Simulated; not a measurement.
# The CdS/CdSe superlattice along [001]: levels across the interface, part 3 of 4

Aim: core levels and layer-resolved states across the CdS/CdSe superlattice along [001]. Spin–orbit coupling is left out of the bands throughout.

DFT, LDA, plane-wave PAW, default files, scalar-relativistic.

So far: The starting structure; Relaxing the atoms; Layer-resolved bands, DOS and potential.

## Step 3: Layer-resolved bands, DOS and potential (continued)

This run's widths, added to any smearing of the DOS itself: Gaussian 0.15 eV, Lorentzian 0.2 eV. Intensity against binding energy, zero at the valence-band maximum; values in % of the maximum within 13 eV:

| binding energy (eV) | 21.2 eV | 150 eV | 1486.7 eV | 5950 eV |
| --- | --- | --- | --- | --- |
| -1.0 | 0.962 | 0.634 | 0.0986 | 0.157 |
| -0.5 | 1.75 | 1.09 | 0.154 | 0.254 |
| 0.0 | 7.05 | 3.82 | 0.510 | 0.882 |
| 0.5 | 30.5 | 16.9 | 2.05 | 3.59 |
| 1.0 | 57.6 | 35.6 | 3.74 | 6.57 |
| 1.5 | 64.1 | 45.0 | 4.08 | 7.08 |
| 2.0 | 58.9 | 43.2 | 3.79 | 6.87 |
| 2.5 | 44.4 | 36.3 | 2.97 | 5.51 |
| 3.0 | 17.4 | 16.8 | 1.49 | 3.17 |
| 3.5 | 14.7 | 12.7 | 1.58 | 4.02 |
| 4.0 | 31.2 | 23.8 | 3.00 | 8.48 |
| 4.5 | 26.6 | 27.4 | 2.42 | 6.87 |
| 5.0 | 3.78 | 3.73 | 0.661 | 1.20 |
| 5.5 | 1.69 | 1.42 | 0.691 | 0.882 |
| 6.0 | 1.64 | 1.27 | 1.10 | 1.24 |
| 6.5 | 2.69 | 2.04 | 2.46 | 2.66 |
| 7.0 | 14.6 | 12.9 | 16.1 | 17.8 |
| 7.5 | 67.1 | 40.4 | 73.3 | 74.0 |
| 8.0 | 72.4 | 44.8 | 67.6 | 67.6 |
| 8.5 | 5.91 | 3.85 | 5.58 | 5.68 |
| 9.0 | 1.90 | 1.39 | 1.78 | 1.89 |
| 9.5 | 0.990 | 0.891 | 0.915 | 1.05 |
| 10.0 | 0.624 | 0.784 | 0.585 | 0.771 |
| 10.5 | 0.437 | 0.907 | 0.445 | 0.733 |
| 11.0 | 0.328 | 1.42 | 0.427 | 0.960 |
| 11.5 | - | 3.48 | 0.658 | 2.04 |
| 12.0 | - | 34.4 | 4.70 | 16.6 |
| 12.5 | - | 67.2 | 10.6 | 47.7 |
| 13.0 | - | 6.57 | 1.08 | 4.64 |
| 13.5 | - | 1.70 | 0.325 | 1.15 |
| 14.0 | - | 0.835 | 0.184 | 0.564 |
| 14.5 | - | - | - | - |

Maxima picked by a test of local sharpness, so broad peaks and shoulders can be missing; peaks within 0.45 eV of a curve's cut are left out. Valence peaks, by row:

| photon energy (eV) | binding energy (eV) | height (% of the maximum within 13 eV) | main shell | its share (%) |
| --- | --- | --- | --- | --- |
| 21.2 | 7.796 | 100 | Cd 4d | 82.96 |
| 21.2 | 4.246 | 40.57 | Se 4p | 67.62 |
| 21.2 | 1.546 | 64.4 | Se 4p | 63.96 |
| 150 | 12.3 | 100 | S 3s | 61.57 |
| 150 | 7.846 | 58.81 | Cd 4d | 74.94 |
| 150 | 4.296 | 32.59 | S 3p | 65.83 |
| 150 | 1.646 | 45.86 | S 3p | 79.21 |
| 1487 | 12.35 | 14.68 | Se 4s | 46.99 |
| 1487 | 7.696 | 100 | Cd 4d | 99.2 |
| 5950 | 12.35 | 62.12 | Se 4s | 64.81 |
| 5950 | 7.696 | 100 | Cd 4d | 97.7 |
| 5950 | 4.196 | 10.74 | Cd 5s | 51.03 |

From the valence-band maximum. Planar mean, electrostatic potential against z:

| z (Å) | planar mean, electrostatic potential (eV) |
| --- | --- |
| 0.0 | -1.51 |
| 0.5 | -1.20 |
| 1.0 | -1.88 |
| 1.5 | -1.91 |
| 2.0 | -1.47 |
| 2.5 | -1.44 |
| 3.0 | -1.25 |
| 3.5 | -1.80 |
| 4.0 | -1.92 |
| 4.5 | -1.73 |
| 5.0 | -1.30 |
| 5.5 | -1.38 |
| 6.0 | -1.58 |
| 6.5 | -1.91 |
| 7.0 | -1.89 |
| 7.5 | -1.21 |
| 8.0 | -1.50 |
| 8.5 | -1.31 |
| 9.0 | -1.91 |
| 9.5 | -1.90 |
| 10.0 | -1.23 |
| 10.5 | -1.50 |
| 11.0 | -0.869 |
| 11.5 | -0.599 |
| 12.0 | -0.101 |
| 12.5 | -0.499 |
| 13.0 | -0.833 |
| 13.5 | -1.47 |
| 14.0 | -0.834 |
| 14.5 | -0.532 |
| 15.0 | -0.112 |
| 15.5 | -0.576 |
| 16.0 | -0.871 |
| 16.5 | -1.47 |
| 17.0 | -0.811 |
| 17.5 | -0.473 |
| 18.0 | -0.115 |
| 18.5 | -0.637 |
| 19.0 | -0.908 |
| 19.5 | -1.46 |
| 20.0 | -0.809 |
| 20.5 | -0.402 |
| 21.0 | -0.109 |
| 21.5 | -0.696 |
| 22.0 | -0.955 |

Shapes are the site's partial DOS without matrix elements, which overweights lines from ligand s bands. Intensity against emission energy less the core level's binding energy, zero at the valence-band maximum; read off at these points; 7 of 10 lines; values in % of the unpolarised maximum:

| emission energy less the core level's binding energy (eV) | S K-beta | S K-beta, E along x | S K-beta, E along y | S K-beta, E along z | S L2,3 | Se K-beta valence | Se K-beta valence, E along x |
| --- | --- | --- | --- | --- | --- | --- | --- |
| -14.50 | 0.285 | 0.289 | 0.289 | 0.276 | 0.190 | 1.68 | 1.69 |
| -14.00 | 0.318 | 0.323 | 0.323 | 0.307 | 0.351 | 1.86 | 1.86 |
| -13.50 | 0.363 | 0.369 | 0.369 | 0.352 | 1.52 | 2.07 | 2.07 |
| -13.00 | 0.440 | 0.445 | 0.445 | 0.429 | 18.0 | 2.32 | 2.33 |
| -12.50 | 0.544 | 0.550 | 0.550 | 0.533 | 82.9 | 2.61 | 2.62 |
| -12.00 | 0.593 | 0.604 | 0.604 | 0.572 | 77.5 | 2.95 | 2.96 |
| -11.50 | 0.628 | 0.645 | 0.645 | 0.595 | 13.2 | 3.37 | 3.38 |
| -11.00 | 0.727 | 0.751 | 0.751 | 0.679 | 0.991 | 3.91 | 3.93 |
| -10.50 | 0.897 | 0.933 | 0.933 | 0.827 | 0.320 | 4.65 | 4.67 |
| -10.00 | 1.18 | 1.24 | 1.24 | 1.07 | 0.187 | 5.70 | 5.73 |
| -9.50 | 1.77 | 1.87 | 1.87 | 1.55 | 0.130 | 7.23 | 7.28 |
| -9.00 | 3.46 | 3.74 | 3.74 | 2.89 | 0.108 | 9.47 | 9.54 |
| -8.50 | 9.08 | 9.92 | 9.92 | 7.41 | 0.190 | 12.4 | 12.4 |
| -8.00 | 16.6 | 17.8 | 17.8 | 14.2 | 1.10 | 15.0 | 15.1 |
| -7.92 | 17.0 | 18.2 | 18.2 | 14.7 | 1.45 | 15.3 | 15.4 |
| -7.50 | 13.5 | 14.1 | 14.1 | 12.3 | 4.87 | 16.2 | 16.3 |
| -7.00 | 6.85 | 7.07 | 7.07 | 6.39 | 6.25 | 16.5 | 16.6 |
| -6.50 | 4.54 | 4.74 | 4.74 | 4.16 | 1.63 | 17.5 | 17.6 |
| -6.00 | 5.16 | 5.46 | 5.46 | 4.56 | 0.154 | 20.6 | 20.7 |
| -5.50 | 9.24 | 10.0 | 10.0 | 7.70 | 0.0880 | 26.6 | 26.8 |
| -5.00 | 22.6 | 25.0 | 25.0 | 17.8 | 0.441 | 35.7 | 36.0 |
| -4.50 | 42.3 | 46.3 | 46.3 | 34.3 | 1.75 | 46.5 | 46.8 |
| -4.00 | 45.1 | 47.2 | 47.2 | 41.0 | 2.67 | 55.9 | 56.3 |
| -3.50 | 41.4 | 41.4 | 41.4 | 41.3 | 2.32 | 63.9 | 64.1 |
| -3.00 | 56.0 | 55.4 | 55.4 | 57.2 | 1.78 | 73.6 | 73.7 |
| -2.50 | 82.0 | 81.7 | 81.7 | 82.5 | 1.41 | 86.0 | 85.9 |
| -2.00 | 97.9 | 98.1 | 98.1 | 97.5 | 1.08 | 96.6 | 96.3 |
| -1.82 | 99.9 | 99.8 | 99.8 | 100.0 | 0.950 | 98.9 | 98.6 |
| -1.72 | 99.9 | 99.5 | 99.5 | 101 | 0.878 | 99.6 | 99.3 |
| -1.62 | 99.1 | 98.2 | 98.2 | 101 | 0.807 | 100.0 | 99.6 |
| -1.50 | 96.9 | 95.3 | 95.3 | 100 | 0.724 | 99.8 | 99.4 |
| -1.00 | 76.2 | 70.9 | 70.9 | 86.7 | 0.427 | 92.3 | 91.9 |
| -0.50 | 45.1 | 39.5 | 39.5 | 56.3 | 0.197 | 76.0 | 75.5 |
| 0.00 | 20.4 | 17.4 | 17.4 | 26.5 | 0.0603 | 56.4 | 56.0 |
| 0.50 | 8.89 | 7.80 | 7.80 | 11.1 | 0.0161 | 39.5 | 39.2 |
| 1.00 | 4.81 | 4.39 | 4.39 | 5.65 | 0.0100 | 27.6 | 27.4 |

The spectra weight each projected shell by its atomic cross section (Dirac–Hartree–Slater) and angular factor, for linear light with the analyser at 10° from the polarisation. Broadening, on top of any smearing of the DOS itself: a Gaussian of 0.15 eV and a Lorentzian of 0.2 eV plus 0 times the binding energy (full widths), Fermi edge at 77 K. Curves are cut 10 eV under the photon energy, above any shell that the free atom's threshold puts out of reach, or at the lower edge of the window: 11.1 eV at 21.2 eV, 14.5 eV at 150 eV, 14.5 eV at 1486.7 eV and 14.5 eV at 5950 eV. A star in tables and legends marks shells that hold the states left over by the projection (1.1 % of the filled ones), a stand-in for orbitals that the files don't project on. Dipole terms alone, which is rough above 3 keV; no background, satellites or final-state effects.

Share of each shell in the spectrum's area (%), by photon energy:

| shell | 21.2 eV | 150 eV | 1486.7 eV | 5950 eV |
| --- | --- | --- | --- | --- |
| Cd 5s | 0.0 | 2.7 | 1.2 | 5.8 |
| Cd 4d | 27.8 | 16.3 | 82.2 | 56.8 |
| S 3s | 0.0 | 17.2 | 3.8 | 8.9 |
| S 3p | 25.1 | 43.4 | 1.9 | 0.9 |
| Se 4s | 0.0 | 10.5 | 4.3 | 17.5 |
| Se 4p | 46.8 | 10.0 | 6.4 | 9.7 |

Regions along c: CdS middle from 2.6 to 6.6 Å, CdSe middle from 13.7 to 17.8 Å.

The largest force component on a free atom is 0.020 eV/Å, so the atoms are at rest for these settings too.

## Step 4: An end member: CdS

System of this step: CdS. Symmetry: I-4m2, No. 119, tetragonal system. The conventional cell has a = 4.288 Å, b = 4.288 Å, c = 5.253 Å, α = 90.00°, β = 90.00°, γ = 90.00°. Nearest to Cd lie 4 S at 2.51 Å. Nearest to S lie 4 Cd at 2.51 Å. Farther neighbours and most contacts between anions are not listed.

The pure end member fixes one end of the scale.

input.yaml reads:

```yaml
crystal:
  lattice:
    - [4.2876528406, 0.0, 0.0]
    - [0.0, 4.2876528406, 0.0]
    - [0.0, 0.0, 5.252814384]
  atoms:
    - { symbol: Cd, position: [0.0, 0.0, 0.0] }
    - { symbol: S, position: [0.5, 0.0, 0.25] }
    - { symbol: Cd, position: [0.5, 0.5, 0.5] }
    - { symbol: S, position: [0.0, 0.5, 0.75] }
kpoints:
  mp_grid: { grid: [8, 8, 6] }
scf:
  occupations: { method: fermi_dirac, width: 0.02 }
  n_extra_bands: 8
hamiltonian:
  xc: lda
  pseudopotentials: { kind: paw }
output:
  forces: true
  stress: true
  write_potential: true
  volumetric_format: []
  dos:
    projected: true
    de: 0.05
    e_range: [-30, 12]
    nscf_kmesh: { grid: [10, 10, 8] }
```

Run with:

```sh
$ dft run input.yaml --threads 3 --pin off --max-ram 8192MiB --backend cpu --events-out ev --progress --plain --runs-dir out
```

Numbers of over 12 decimals in the logs are rounded to 6 here.

The program printed:

```text
[...]
Crystal: 4 atoms, lattice volume = 96.568 Å³
Basis set: ecut = 420 eV, 1889 PW (Γ)
Bands: 34, of which v1, the nominal top of the filled ones, is band 26 counted from 1 (25 counted from 0)
Symmetry: 16 space group operations
[...]
k-points: 60 of 384 (time reversal used)
[...]
SCF iter   1: F=—  HF=-17977.235692 eV  |F-HF|=—  |Δ(HF+E_count)|=         —  Δρ=8.52e-3  dr2=6.85e-2  ethr=1.77e-3  ⟨swp⟩=6.3  Hψ=8503  notcnv=0  defer=1
[...]
SCF iter   7: F=-17977.213288 eV  HF=-17977.213288 eV  |F-HF|=1.18e-9  |Δ(HF+E_count)|=   8.42e-8  Δρ=2.43e-6  dr2=5.17e-9  ethr=1.92e-10  ⟨swp⟩=11.5  Hψ=12314  notcnv=0
SCF 1 converged in 7 iterations: F = -17977.213288 eV  dr2 = 5.17e-9
[...]
SCF converged after 7 iterations
Free energy (F): -17977.213288 eV
[...]
Internal energy: -17977.213288 eV  (E = F + TS)
E sigma→0 (E₀):  -17977.213288 eV
Fermi energy:    7.548212 eV
[...]
--- Stress (GPa, compression-positive) ---
       -2.238223       0.000000      -0.000000
        0.000000      -2.238223      -0.000000
       -0.000000      -0.000000       0.121691
  P = ⅓ Tr σ = -1.4516 GPa (-14.516 kbar)
--- Band table (eV; the first three rows and the last of 60) ---
  k-point 0: bands = [... 22 lower, 4.6432, 6.8589, 6.8589, 7.2070, 7.8894, 10.0295, 10.3263, 13.4554, ... 4 higher]
  k-point 1: bands = [... 22 lower, 4.7791, 6.4668, 6.6891, 6.6891, 8.7372, 10.1244, 10.5152, 12.9833, ... 4 higher]
  k-point 2: bands = [... 22 lower, 5.1548, 5.6047, 6.2476, 6.2476, 9.8391, 10.4760, 10.8289, 12.0156, ... 4 higher]
  k-point 59: bands = [... 22 lower, 4.5266, 4.5266, 4.7956, 4.7956, 12.5973, 12.5973, 12.7101, 12.7101, ... 4 higher]
```

Run time: 19 s. Hardware: 3 threads of Intel Xeon at 2.80GHz (Skylake/Cascade Lake), shared host; peak memory 0.48 GiB.

This step gave:

| Item | Value |
| --- | --- |
| free energy | -17977.2133 eV |
| Fermi energy | 7.548 eV |
| symmetry operations | 16 |
| pressure | -1.452 GPa |
| gap on the k-mesh | 0.6824 eV |
| share of occupied states in no projected shell | 0.0113 of the occupied states in the window |

The DOS has structure finer than the step of the table below, so its rows give means over 0.5 eV, whole bins alone (the curve runs from -14.2 to 6.72 eV). Peaks (eV: height): total -12.08: 13.6, -7.88: 38.8, -7.48: 38.7, -4.38: 4.94; Cd 4d -7.88: 35.9, -7.48: 38.4; S 3p -7.88: 2.69, -4.38: 3.11, -1.78: 4.26, 3.52: 0.601; S 3s -12.08: 11.8; Cd 5s -12.18: 0.940, -4.38: 1.49, 3.52: 1.16.

* holds the states left over by the projection beside any projected weight of its own. DOS against E, zero at the valence-band maximum; means over each step; values in states/eV/cell:

| E (eV) | total | Cd 4d | S 3p | S 3s | Cd 5s | Cd 5p* |
| --- | --- | --- | --- | --- | --- | --- |
| -13.5 | 0 | 0 | 0 | 0 | 0 | 0 |
| -13.0 | 0.00792 | 5.2e-5 | 0 | 0.00541 | 0.00243 | 0 |
| -12.5 | 2.64 | 0.142 | 0.00460 | 2.05 | 0.438 | 0.00164 |
| -12.0 | 5.35 | 0.521 | 0.00535 | 4.53 | 0.267 | 0.00443 |
| -11.5 | 0 | 0 | 0 | 0 | 0 | 0 |
| -11.0 | 0 | 0 | 0 | 0 | 0 | 0 |
| -10.5 | 0 | 0 | 0 | 0 | 0 | 0 |
| -10.0 | 0 | 0 | 0 | 0 | 0 | 0 |
| -9.5 | 0 | 0 | 0 | 0 | 0 | 0 |
| -9.0 | 0 | 0 | 0 | 0 | 0 | 0 |
| -8.5 | 0 | 0 | 0 | 0 | 0 | 0 |
| -8.0 | 15.3 | 14.2 | 1.03 | 0.00947 | 0.0606 | 0.0187 |
| -7.5 | 20.1 | 19.5 | 0.341 | 0.0918 | 0.105 | 0.0257 |
| -7.0 | 4.60 | 4.07 | 0.0683 | 0.374 | 0.0743 | 0.0154 |
| -6.5 | 0.00297 | 0.00258 | 0 | 3.7e-4 | 4.3e-6 | 1.4e-5 |
| -6.0 | 0 | 0 | 0 | 0 | 0 | 0 |
| -5.5 | 0 | 0 | 0 | 0 | 0 | 0 |
| -5.0 | 0.0271 | 4.2e-4 | 0.0193 | 4.6e-4 | 0.00646 | 4.5e-4 |
| -4.5 | 2.93 | 0.109 | 1.87 | 0.0590 | 0.863 | 0.0351 |
| -4.0 | 2.53 | 0.146 | 1.57 | 0.103 | 0.672 | 0.0371 |
| -3.5 | 1.10 | 0.0934 | 0.666 | 0.0799 | 0.240 | 0.0209 |
| -3.0 | 1.21 | 0.0867 | 0.897 | 0.0589 | 0.125 | 0.0452 |
| -2.5 | 3.25 | 0.181 | 2.76 | 0.0455 | 0.108 | 0.154 |
| -2.0 | 3.83 | 0.222 | 3.31 | 0.0373 | 0.0849 | 0.176 |
| -1.5 | 4.13 | 0.257 | 3.62 | 0.0264 | 0.0543 | 0.173 |
| -1.0 | 3.53 | 0.241 | 3.13 | 0.0134 | 0.0267 | 0.120 |
| -0.5 | 1.37 | 0.104 | 1.22 | 0.00432 | 0.00800 | 0.0321 |
| 0.0 | 0.0753 | 0.00602 | 0.0676 | 2.8e-4 | 4.8e-4 | 9.7e-4 |
| 0.5 | 8.8e-5 | 0 | 0 | 2.7e-5 | 5.7e-5 | 0 |
| 1.0 | 0.0132 | 1.0e-4 | 0.00215 | 0.00327 | 0.00753 | 1.4e-4 |
| 1.5 | 0.0798 | 7.5e-4 | 0.0194 | 0.0162 | 0.0420 | 0.00153 |
| 2.0 | 0.192 | 0.00133 | 0.0505 | 0.0330 | 0.100 | 0.00732 |
| 2.5 | 0.643 | 0.00216 | 0.150 | 0.0773 | 0.331 | 0.0818 |
| 3.0 | 1.47 | 0.00422 | 0.320 | 0.115 | 0.681 | 0.352 |
| 3.5 | 2.72 | 0.00875 | 0.535 | 0.114 | 1.04 | 1.03 |
| 4.0 | 2.28 | 0.00678 | 0.423 | 0.0573 | 0.777 | 1.01 |
| 4.5 | 1.68 | 0.00506 | 0.324 | 0.0189 | 0.497 | 0.837 |
| 5.0 | 2.41 | 0.00659 | 0.370 | 0.00948 | 0.456 | 1.56 |
| 5.5 | 3.31 | 0.00769 | 0.261 | 0.00767 | 0.240 | 2.80 |
| 6.0 | 1.72 | 0.00363 | 0.0750 | 0.00344 | 0.0534 | 1.59 |

From the valence-band maximum. Planar mean, electrostatic potential against z:

| z (Å) | planar mean, electrostatic potential (eV) |
| --- | --- |
| 0.00 | -1.47 |
| 0.29 | -1.21 |
| 0.44 | -1.10 |
| 0.73 | -1.55 |
| 1.02 | -1.83 |
| 1.17 | -1.84 |
| 1.46 | -1.84 |
| 1.75 | -1.79 |
| 1.90 | -1.55 |
| 2.19 | -1.10 |
| 2.48 | -1.39 |
| 2.63 | -1.47 |
| 2.92 | -1.21 |
| 3.21 | -1.23 |
| 3.36 | -1.55 |
| 3.65 | -1.83 |
| 3.94 | -1.85 |
| 4.09 | -1.84 |
| 4.38 | -1.79 |
| 4.67 | -1.23 |
| 4.82 | -1.10 |
| 5.11 | -1.39 |

Recipe: projected DOS times atomic cross section and asymmetry factor (unpolarised light, 90° from the beam), occupied states only, Fermi edge at 77 K, a Lorentzian width of 0.2 eV growing by 0.03 eV per eV of binding energy, and a resolution of 0.3 eV. Curves are cut 10 eV under the photon energy, above any shell that the free atom's threshold puts out of reach, or at the lower edge of the window: 11.1 eV at 21.2 eV, 14.2 eV at 40.8 eV, 14.2 eV at 400 eV, 14.2 eV at 1486.7 eV and 14.2 eV at 8047.8 eV. Matrix elements of the solid and inelastic losses aren't modelled, nor non-dipole terms, which matter above 3 keV.

How the area divides among the shells (%):

| shell | 21.2 eV | 40.8 eV | 400 eV | 1486.7 eV | 8047.8 eV |
| --- | --- | --- | --- | --- | --- |
| Cd 5s | 0.0 | 0.1 | 0.6 | 1.1 | 8.5 |
| Cd 4d | 52.9 | 96.6 | 83.6 | 87.4 | 66.6 |
| S 3s | 0.0 | 1.5 | 5.7 | 7.1 | 22.0 |
| S 3p | 46.8 | 1.8 | 10.1 | 4.3 | 2.5 |

(Continued in part 4 of 4.)

[Logs are printed without paths, hosts, clocks, repeated set-up lines and the standing remarks that a program may print on its own settings, such as how far it seeks lower states.]

[Hosts, paths, dates, database ids (printed as entryN), source tags and the programs' standing remarks are cut or masked in the printed files.]

[Maps of the electrostatic potential energy from the program leave out the sawtooth potential of an applied field or a dipole correction, so their vacuum need not be flat; work functions include it.]
